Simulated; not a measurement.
**Zn_i (4-fold void) in ZnS (F-43m), charge +2**

Wanted: the geometry of Zn_i (4-fold void) at charge +2 in ZnS (F-43m), and the states that it brings. We take a cell of 54 host atoms with 1 Zn put in.

Program: an electronic-structure code. Level of theory: plane-wave PAW DFT, r2SCAN; relaxation and single points of a defect supercell at fixed charge in a uniform background. Results are calculated unless marked as measured.

### 1. Set-up

The cell holds 55 atoms: 28 Zn and 27 S. Its edges and angles: a = 11.435 Å, b = 11.435 Å, c = 11.435 Å, α = 60.0°, β = 60.0°, γ = 60.0°. It derives from ZnS (space group F-43m). Nearest the centre at fractional (0.083, 0.750, 0.750): Zn55 at 0.00 Å, Zn17 at 2.33 Å, Zn13 at 2.33 Å, Zn5 at 2.33 Å, Zn35 at 2.33 Å, S52 at 2.70 Å, S48 at 2.70 Å, S54 at 2.70 Å. The cell carries charge +2.

Known beforehand: the electronic dielectric constant, 6.09, and the static one, 9.21, computed on the host (DFPT, PBEsol, on the r2SCAN cell), and a cell off the functional's own equilibrium shifts the ionic part.

The cell's shortest repeat is 11.4 Å.

### 2. Relaxing the atoms, r2SCAN

Each atom starts 0.05 Å or so off its site in a random direction: a symmetric start keeps its symmetry, and would miss off-centre moves and Jahn–Teller distortions. Forces are taken at one point at (¼, ¼, ¼). The cell holds 2 electrons fewer than the neutral one, with a uniform background that keeps it neutral on the whole.

The input, qp2.relax/input.yaml:

```yaml
crystal:
  lattice:
    - [0.0, 8.08548368, 8.08548368]
    - [8.08548368, 0.0, 8.08548368]
    - [8.08548368, 8.08548368, 0.0]
  atoms:
    - { symbol: Zn, position: [0.0, 0.0, 0.0] }
    - { symbol: S, position: [0.25, 0.25, 0.25] }
    - { symbol: Zn, position: [0.0, 0.0, 0.33333333] }
    - { symbol: S, position: [0.25, 0.25, 0.58333333] }
    - { symbol: Zn, position: [0.0, 0.0, 0.66666667] }
    - { symbol: S, position: [0.25, 0.25, 0.91666667] }
    - { symbol: Zn, position: [0.0, 0.33333333, 0.0] }
    - { symbol: S, position: [0.25, 0.58333333, 0.25] }
    - { symbol: Zn, position: [0.0, 0.33333333, 0.33333333] }
    - { symbol: S, position: [0.25, 0.58333333, 0.58333333] }
    - { symbol: Zn, position: [0.0, 0.33333333, 0.66666667] }
    - { symbol: S, position: [0.25, 0.58333333, 0.91666667] }
    - { symbol: Zn, position: [0.0, 0.66666667, 0.0] }
    - { symbol: S, position: [0.25, 0.91666667, 0.25] }
    - { symbol: Zn, position: [0.0, 0.66666667, 0.33333333] }
    - { symbol: S, position: [0.25, 0.91666667, 0.58333333] }
    - { symbol: Zn, position: [0.0, 0.66666667, 0.66666667] }
    - { symbol: S, position: [0.25, 0.91666667, 0.91666667] }
    - { symbol: Zn, position: [0.33333333, 0.0, 0.0] }
    - { symbol: S, position: [0.58333333, 0.25, 0.25] }
    - { symbol: Zn, position: [0.33333333, 0.0, 0.33333333] }
    - { symbol: S, position: [0.58333333, 0.25, 0.58333333] }
    - { symbol: Zn, position: [0.33333333, 0.0, 0.66666667] }
    - { symbol: S, position: [0.58333333, 0.25, 0.91666667] }
    - { symbol: Zn, position: [0.33333333, 0.33333333, 0.0] }
    - { symbol: S, position: [0.58333333, 0.58333333, 0.25] }
    - { symbol: Zn, position: [0.33333333, 0.33333333, 0.33333333] }
    - { symbol: S, position: [0.58333333, 0.58333333, 0.58333333] }
    - { symbol: Zn, position: [0.33333333, 0.33333333, 0.66666667] }
    - { symbol: S, position: [0.58333333, 0.58333333, 0.91666667] }
    - { symbol: Zn, position: [0.33333333, 0.66666667, 0.0] }
    - { symbol: S, position: [0.58333333, 0.91666667, 0.25] }
    - { symbol: Zn, position: [0.33333333, 0.66666667, 0.33333333] }
    - { symbol: S, position: [0.58333333, 0.91666667, 0.58333333] }
    - { symbol: Zn, position: [0.33333333, 0.66666667, 0.66666667] }
    - { symbol: S, position: [0.58333333, 0.91666667, 0.91666667] }
    - { symbol: Zn, position: [0.66666667, 0.0, 0.0] }
    - { symbol: S, position: [0.91666667, 0.25, 0.25] }
    - { symbol: Zn, position: [0.66666667, 0.0, 0.33333333] }
    - { symbol: S, position: [0.91666667, 0.25, 0.58333333] }
    - { symbol: Zn, position: [0.66666667, 0.0, 0.66666667] }
    - { symbol: S, position: [0.91666667, 0.25, 0.91666667] }
    - { symbol: Zn, position: [0.66666667, 0.33333333, 0.0] }
    - { symbol: S, position: [0.91666667, 0.58333333, 0.25] }
    - { symbol: Zn, position: [0.66666667, 0.33333333, 0.33333333] }
    - { symbol: S, position: [0.91666667, 0.58333333, 0.58333333] }
    - { symbol: Zn, position: [0.66666667, 0.33333333, 0.66666667] }
    - { symbol: S, position: [0.91666667, 0.58333333, 0.91666667] }
    - { symbol: Zn, position: [0.66666667, 0.66666667, 0.0] }
    - { symbol: S, position: [0.91666667, 0.91666667, 0.25] }
    - { symbol: Zn, position: [0.66666667, 0.66666667, 0.33333333] }
    - { symbol: S, position: [0.91666667, 0.91666667, 0.58333333] }
    - { symbol: Zn, position: [0.66666667, 0.66666667, 0.66666667] }
    - { symbol: S, position: [0.91666667, 0.91666667, 0.91666667] }
    - { symbol: Zn, position: [0.083333, 0.75, 0.75] }
  host:
    repeats: [3, 3, 3]
    atoms:
      - { symbol: Zn, position: [0.0, 0.0, 0.0] }
      - { symbol: S, position: [0.75, 0.75, 0.75] }
total_charge: 2
basis:
  ecutwfc: 500
  xc_grid: 2
hamiltonian:
  xc: r2scan
  pseudopotentials: { kind: paw, paw: { folder: soft_1 } }
kpoints:
  mp_grid: { grid: [1, 1, 1], shift: [0.25, 0.25, 0.25] }
scf:
  occupations: { method: fixed }
  max_iter: 60
output:
  forces: true
  charged_corrections:
    epsilon: 6.09
    static_epsilon: 9.21
    defect_position: [0.083333, 0.75, 0.75]
relax:
  f_tol: 0.02
  max_steps: 80
  random_displacement: { amplitude: 0.05, seed: 4694 }
checkpoint:
  write: "../qp2.relax.run"
  compress: false
  write_wavefunctions: true
  write_every: 100000
```

Run with:

```
$ dft run input.yaml --threads 8 --pin off --max-ram 15073MiB --backend cpu --events-out ev --progress --plain --runs-dir out
```

Numbers of over 12 decimals in the logs are rounded to 6 here.

Output:

```text
[... repeated set-up lines and file paths are left out, and long positions are rounded to six places ...]
Engine: dft, aarch64-unknown-linux-gnu
Pseudopotentials: kind: paw
Pseudopotential: Zn, paw, valence charge 12, recommended cutoff 500 eV (meta_gga), soft_1/Zn.paw
Pseudopotential: S, paw, valence charge 6, recommended cutoff 500 eV (meta_gga), soft_1/S.paw
Functional definition: r2SCAN
  parameter k0 = 0.174
  parameter k1 = 0.065
  parameter a1 = 4.9479
  exchange = r2scan_x(k0 = k0, k1 = k1, a1 = a1)
  correlation = r2scan_c
Crystal: 55 atoms, lattice volume = 1057.178 Å³
Basis set: ecut = 500 eV, 26813 PW (Γ), exchange–correlation on 180×180×180 points (8 copies of the dense FFT grid, shifted against one another)
Bands: 303, of which v1, the nominal top of the filled ones, is band 248 counted from 1 (247 counted from 0)
Symmetry: 1 space group operations
k-points: 1
Non-local potential: Zn, projectors of the file, l = 0: 2, l = 1: 2, l = 2: 3, l = 3: 1
Non-local potential: S, projectors of the file, l = 0: 2, l = 1: 2, l = 2: 1
PAW form: soft (Blöchl's): semilocal exchange-correlation on the pseudo side does not see the compensation charge
PAW frozen core: Zn, regenerated for the run's functional (the file was generated under x = pbe(κ = 0.804, μ = 0.219515), c = pbe(β = 0.066725))
PAW frozen core: S, regenerated for the run's functional (the file was generated under x = pbe(κ = 0.804, μ = 0.219515), c = pbe(β = 0.066725))
PAW one-centre angular grid: Zn, 590 points (default); XC on 160 Gauss nodes
PAW one-centre angular grid: S, 302 points (default); XC on 160 Gauss nodes
Initial density: superposition of atomic densities (chi_scale 0.1, normalization cell, long waves kept (reshape's long-wave potential 0.15 eV rms))
Initial wavefunctions: pseudopotential atomic-orbital guess
Functional: x = r2scan, c = r2scan; τ floored in thin density (d = 2e-4 eV/Å³)
SCF iter   1: F=—  HF=-117641.532845 eV  |F-HF|=—  |Δ(HF+E_count)|=         —  Δρ=6.90e-2  dr2=2.68e1  dr2_τ=3.88e-1  ethr=3.10e-3  ⟨swp⟩=5.0  Hψ=1133  notcnv=0  defer=52
preconditioner: auto → Resta (q_TF=auto, 2.405 Å⁻¹)  ε∞=5.3  [insulator: Δε(μ)=1.480 eV  Ē_g=12.212 eV  n_scr=258 (ndim 8)  ℏωp=25.4 eV  f_vac=0.000  ε∞_Penn≈5.3]
SCF iter   2: F=—  HF=-117636.581300 eV  |F-HF|=—  |Δ(HF+E_count)|=    4.95e0  Δρ=1.89e-2  dr2=3.32e0  dr2_τ=6.55e-2  ethr=3.10e-3  ⟨swp⟩=2.0  Hψ=557  notcnv=0  defer=52
SCF iter   3: F=—  HF=-117636.431443 eV  |F-HF|=—  |Δ(HF+E_count)|=   1.50e-1  Δρ=1.42e-2  dr2=1.65e0  dr2_τ=1.30e-2  ethr=6.68e-4  ⟨swp⟩=2.0  Hψ=554  notcnv=0  defer=53
SCF iter   4: F=—  HF=-117636.484526 eV  |F-HF|=—  |Δ(HF+E_count)|=   5.31e-2  Δρ=5.18e-3  dr2=1.72e-1  dr2_τ=1.66e-3  ethr=3.32e-4  ⟨swp⟩=2.0  Hψ=476  notcnv=0  defer=53
SCF iter   5: F=—  HF=-117636.527131 eV  |F-HF|=—  |Δ(HF+E_count)|=   4.26e-2  Δρ=2.49e-3  dr2=3.42e-2  dr2_τ=4.58e-4  ethr=3.48e-5  ⟨swp⟩=3.0  Hψ=556  notcnv=0  defer=53
SCF iter   6: F=—  HF=-117636.515901 eV  |F-HF|=—  |Δ(HF+E_count)|=   1.12e-2  Δρ=1.08e-3  dr2=6.23e-3  dr2_τ=6.67e-5  ethr=6.90e-6  ⟨swp⟩=3.0  Hψ=478  notcnv=0  defer=53
SCF iter   7: F=—  HF=-117636.517564 eV  |F-HF|=—  |Δ(HF+E_count)|=   1.66e-3  Δρ=2.11e-4  dr2=4.44e-4  dr2_τ=1.13e-5  ethr=1.26e-6  ⟨swp⟩=2.0  Hψ=476  notcnv=0  defer=53
SCF iter   8: F=—  HF=-117636.517802 eV  |F-HF|=—  |Δ(HF+E_count)|=   2.38e-4  Δρ=1.40e-4  dr2=1.06e-4  dr2_τ=1.36e-6  ethr=8.95e-8  ⟨swp⟩=2.0  Hψ=474  notcnv=0  defer=53
SCF iter   9: F=—  HF=-117636.517768 eV  |F-HF|=—  |Δ(HF+E_count)|=   3.33e-5  Δρ=5.26e-5  dr2=1.62e-5  dr2_τ=2.57e-7  ethr=2.15e-8  ⟨swp⟩=2.0  Hψ=474  notcnv=0  defer=53
SCF iter  10: F=-117636.517772 eV  HF=-117636.517772 eV  |F-HF|=3.06e-8  |Δ(HF+E_count)|=   3.57e-6  Δρ=1.10e-5  dr2=1.02e-6  dr2_τ=3.60e-8  ethr=2.02e-9  ⟨swp⟩=5.0  Hψ=1056  notcnv=0
SCF 1 converged in 10 iterations: F = -117636.517772 eV  dr2 = 1.02e-6
  greatest PAW one-centre occupation: 0.988 electrons in one spin orbital (limit 2), on the Zn atom at site 54 (counted from 0), in its partial waves of l = 2
relax step   1: F+E_penalty+E_count = -117636.51777188 eV  Δ(F+E_penalty+E_count) = +0.000e0 eV  max|allowed force component| = 1.530e0 eV/Å  Δτ_max = 0.0000 Å  (10 SCF iters, dr2 threshold 1.00e-5 eV, accepted)
[... the SCF cycles and remarks between the steps are left out from here to the last step ...]
relax step   2: F+E_penalty+E_count = -117637.73627366 eV  Δ(F+E_penalty+E_count) = -1.219e0 eV  max|allowed force component| = 8.277e-1 eV/Å  Δτ_max = 0.1022 Å  (6 SCF iters, dr2 threshold 1.00e-4 eV, accepted)
relax step   3: F+E_penalty+E_count = -117638.21103934 eV  Δ(F+E_penalty+E_count) = -4.748e-1 eV  max|allowed force component| = 1.141e-1 eV/Å  Δτ_max = 0.1497 Å  (7 SCF iters, dr2 threshold 4.28e-5 eV, accepted)
relax step   4: F+E_penalty+E_count = -117638.21919424 eV  Δ(F+E_penalty+E_count) = -8.155e-3 eV  max|allowed force component| = 7.296e-2 eV/Å  Δτ_max = 0.0352 Å  (8 SCF iters, dr2 threshold 8.14e-7 eV, accepted)
relax step   5: F+E_penalty+E_count = -117638.21658195 eV  Δ(F+E_penalty+E_count) = +2.612e-3 eV  max|allowed force component| = 8.184e-2 eV/Å  Δτ_max = 0.0214 Å  (7 SCF iters, rejected (line search))
SCF iter   1: F=—  HF=-117638.206316 eV  |F-HF|=—  |Δ(HF+E_count)|=         —  Δρ=1.03e-3  dr2=6.92e-3  dr2_τ=1.85e-2  ethr=1.15e-5  ⟨swp⟩=6.0  Hψ=759  notcnv=0  defer=53
SCF iter   2: F=—  HF=-117638.221086 eV  |F-HF|=—  |Δ(HF+E_count)|=   1.48e-2  Δρ=5.31e-4  dr2=1.28e-3  dr2_τ=3.56e-5  ethr=1.39e-6  ⟨swp⟩=3.0  Hψ=799  notcnv=0  defer=53
SCF iter   3: F=—  HF=-117638.221235 eV  |F-HF|=—  |Δ(HF+E_count)|=   1.49e-4  Δρ=1.50e-4  dr2=1.49e-4  dr2_τ=5.02e-6  ethr=2.58e-7  ⟨swp⟩=2.0  Hψ=445  notcnv=0  defer=53
SCF iter   4: F=—  HF=-117638.221281 eV  |F-HF|=—  |Δ(HF+E_count)|=   4.59e-5  Δρ=7.87e-5  dr2=4.03e-5  dr2_τ=4.11e-7  ethr=3.00e-8  ⟨swp⟩=2.0  Hψ=502  notcnv=0  defer=51
SCF iter   5: F=—  HF=-117638.221915 eV  |F-HF|=—  |Δ(HF+E_count)|=   6.34e-4  Δρ=2.04e-5  dr2=7.33e-6  dr2_τ=9.35e-8  ethr=8.13e-9  ⟨swp⟩=2.0  Hψ=475  notcnv=0  defer=49
SCF iter   6: F=—  HF=-117638.221916 eV  |F-HF|=—  |Δ(HF+E_count)|=   5.31e-7  Δρ=4.20e-6  dr2=3.31e-7  dr2_τ=1.17e-8  ethr=1.48e-9  ⟨swp⟩=2.0  Hψ=501  notcnv=0  defer=49
SCF iter   7: F=-117638.221916 eV  HF=-117638.221916 eV  |F-HF|=4.83e-8  |Δ(HF+E_count)|=   6.72e-8  Δρ=2.50e-6  dr2=5.55e-8  dr2_τ=9.62e-10  ethr=2.02e-11  ⟨swp⟩=5.0  Hψ=1214  notcnv=0
SCF 6 converged in 7 iterations: F = -117638.221916 eV  dr2 = 5.55e-8
relax step   6: F+E_penalty+E_count = -117638.22191575 eV  Δ(F+E_penalty+E_count) = -2.722e-3 eV  max|allowed force component| = 1.170e-2 eV/Å  Δτ_max = 0.0104 Å  (7 SCF iters, accepted)
NSCF: frozen V_eff on 1 k-points
the band table was solved once a step of the walk had ended and its energy, with any forces and stress, was formed, with the checks that follow a solve (1355 applications of the Hamiltonian). They found nothing against the state; [...]
iter 1 solved again at ethr=1.12e-11 eV; its pass at ethr=3.10e-3 eV (dr2=5.55e-8 eV) is discarded
SCF iter   1: F=—  HF=-117638.221916 eV  |F-HF|=—  |Δ(HF+E_count)|=         —  Δρ=2.50e-6  dr2=5.55e-8  dr2_τ=9.61e-10  ethr=1.12e-11  ⟨swp⟩=1.0  Hψ=843  notcnv=0
SCF iter   2: F=-117638.221916 eV  HF=-117638.221916 eV  |F-HF|=5.75e-9  |Δ(HF+E_count)|=   9.53e-9  Δρ=1.11e-6  dr2=1.76e-8  dr2_τ=2.18e-10  ethr=1.12e-11  ⟨swp⟩=5.0  Hψ=1042  notcnv=0
SCF 7 converged in 2 iterations: F = -117638.221916 eV  dr2 = 1.76e-8
NSCF: frozen V_eff on 1 k-points
the band table was solved once a step of the walk had ended and its energy, with any forces and stress, was formed, with the checks that follow a solve (918 applications of the Hamiltonian). They found nothing against the state; [...]
SCF converged after 2 iterations
Free energy (F): -117638.221916 eV
Harris-Foulkes:  -117638.221916 eV  (|F-HF|=5.75e-9)
Internal energy: -117638.221916 eV  (E = F + TS)
E sigma→0 (E₀):  -117638.221916 eV
Fermi energy:    5.761193 eV
--- Per-component energies (eV) ---
  E_band       = 39.975861
  E_kinetic    = 6933.823706
  E_local      = -63384.244024  (includes V_loc(G=0)·N_el)
  E_nonlocal   = 24060.597080
  E_hartree    = 24275.455180
  E_xc         = -4210.755276
  E_vxc        = -3821.025487  (∫ρ·V_xc dr)
  E_paw        = -70313.952270  (= ΣΔE_a)
  E_vpaw       = -12484.820754  (= ΣTr[D̂ρ^β])
  E_aug_tail   = 0.001973  (compensation charges beyond the density's cutoff)
  E_vtau       = 184.735389  (kinetic-family band-sum trace: ∫τ·v_τ [+ j·A + Jᵃ·Aᵃ] dr)
  E_ewald      = -34991.071311
  E_core_change = -8.076974  (= ΣΔE_core)
  E_smearing   = -0.000000  (= −TS)
  E_closure    = 0.000000  (closes the sum)
  E_deformation_potential = 24.275760  (in the stress; not in F)
  Σ components = -117638.221916   (vs F -117638.221916, Δ=0.00e0)
--- Forces (eV/Å), atoms counted from 1 ---
  atom   1  Zn    -0.00101326     0.00183550    -0.00012185
  atom   2  S     -0.00156645    -0.00365039     0.00063563
  [... 2 atoms left out ...]
  atom   5  Zn    -0.00270413    -0.00329134     0.00213239
  [... 4 atoms left out ...]
  atom  10  S      0.00296377     0.00037889    -0.00210086
  [... 2 atoms left out ...]
  atom  13  Zn    -0.00191203     0.00347946    -0.00494835
  [... 2 atoms left out ...]
  atom  16  S      0.00194117     0.01170839    -0.00632642
  atom  17  Zn    -0.00026552     0.00223840     0.00171685
  [... 17 atoms left out ...]
  atom  35  Zn    -0.00051898     0.00057470     0.00114919
  [... 12 atoms left out ...]
  atom  48  S     -0.00135178    -0.00340257     0.00747685
  [... 3 atoms left out ...]
  atom  52  S      0.00154598     0.00760766    -0.00508409
  [... 1 atom left out ...]
  atom  54  S     -0.00321996     0.00295168     0.00537005
  atom  55  Zn    -0.00234099    -0.00449325    -0.00684248
  max |Σ_I F_I| component: 7.35e-4 eV/Å
--- Charged-cell corrections in eV (Makov–Payne, q = +2.000 e, ε = 9.210) ---
  F (periodic)     = -117638.221916  (uncorrected; the corrections below are reported, never added to it)
  E_corr1          = +0.886569  (monopole, q²α_M/2εL)
  F Makov-Payne    = -117637.335347  (F + E_corr1; no measured alignment; for a localised charge, not one spread in a band: unchecked)
  no potential alignment in this run, which stands beside a crystal: run the host's input off dft write-host-input, and read the two finished runs by dft place-levels (neither reads a slab, a wire or a sheet, whose cell leaves a vacuum)
--- Band table (eV) ---
  k-point 0: bands = ["-8.0134", "-7.5888", "-7.3996", "-7.3687", [... 295 left out ...] "12.9904", "12.9919", "13.0261", "13.1465"]
--- Relaxed structure (6 steps of the walk, 5 accepted, 0 SCFs on fresh bases) ---
  F+E_penalty+E_count = -117638.22191575 eV   max|allowed force component| = 1.170e-2 eV/Å
  atoms:
    - { symbol: Zn, position: [0.002065, -6.745427974885298e-5, 0.001875] }
    - { symbol: S, position: [0.250606, 0.249116, 0.251301] }
    [... 2 atoms left out ...]
    - { symbol: Zn, position: [-0.008631, 0.022541, 0.660185] }
    [... 4 atoms left out ...]
    - { symbol: S, position: [0.245853, 0.585932, 0.587908] }
    [... 2 atoms left out ...]
    - { symbol: Zn, position: [-0.008304, 0.658169, 0.024216] }
    [... 2 atoms left out ...]
    - { symbol: S, position: [0.246776, 0.912774, 0.588227] }
    - { symbol: Zn, position: [-0.009738, 0.656821, 0.658807] }
    [... 17 atoms left out ...]
    - { symbol: Zn, position: [0.357277, 0.657431, 0.659673] }
    [... 12 atoms left out ...]
    - { symbol: S, position: [0.919780, 0.585890, 0.913878] }
    [... 3 atoms left out ...]
    - { symbol: S, position: [0.919746, 0.911984, 0.587800] }
    [... 1 atom left out ...]
    - { symbol: S, position: [0.919952, 0.913029, 0.915002] }
    - { symbol: Zn, position: [0.083235, 0.747949, 0.749352] }
```

It took 83 s on 8 threads of Arm Neoverse V2, shared host; peak memory 3 GiB.

Relaxation path:

```tsv
step	energy less that of the first step (eV)	largest force component (eV/Å)
1	0.0000	1.5303
2	-1.2185	0.8277
3	-1.6933	0.1141
4	-1.7014	0.0730
5	-1.6988	0.0818
6	-1.7041	0.0117
```

Relaxation step 5 was tried and not accepted.

The atoms that moved most (Å, from the sites as typed, ahead of the random displacement, the mean shift of all atoms taken out):

```tsv
atom	dx	dy	dz	length
Zn17	-0.144	-0.148	-0.148	0.254
Zn35	-0.132	0.131	0.129	0.226
Zn5	0.129	-0.128	0.123	0.220
Zn13	0.127	0.123	-0.126	0.217
S46	-0.073	-0.071	-0.071	0.124
S28	-0.057	0.059	0.059	0.101
S40	0.055	-0.053	0.057	0.095
S44	0.055	0.055	-0.052	0.093
```

The largest force component ends at 0.0117 eV/Å, within the tolerance of 0.02 eV/Å. The energy fell by 1.70 eV, counted from the randomly displaced start.

Neighbours of Zn55 at the end:

```tsv
atom	distance (Å)
Zn35	2.559
Zn5	2.564
Zn17	2.564
Zn13	2.566
S10	2.615
S52	2.628
S48	2.632
S16	2.655
S12	2.662
S54	2.674
```

(Part 1 of 2 ends here.)

[Logs are printed without paths, hosts, clocks, repeated set-up lines and the standing remarks that a program may print on its own settings, such as how far it seeks lower states.]

[Hosts, paths, dates, database ids (printed as entryN), source tags and the programs' standing remarks are cut or masked in the printed files.]

[A defect's name tells the site on which it was built; relaxed atoms can leave that site.]

[For some hosts the program warned that the k-mesh of the response run may be too coarse for force constants and the static dielectric constant; such warnings are not shown here.]
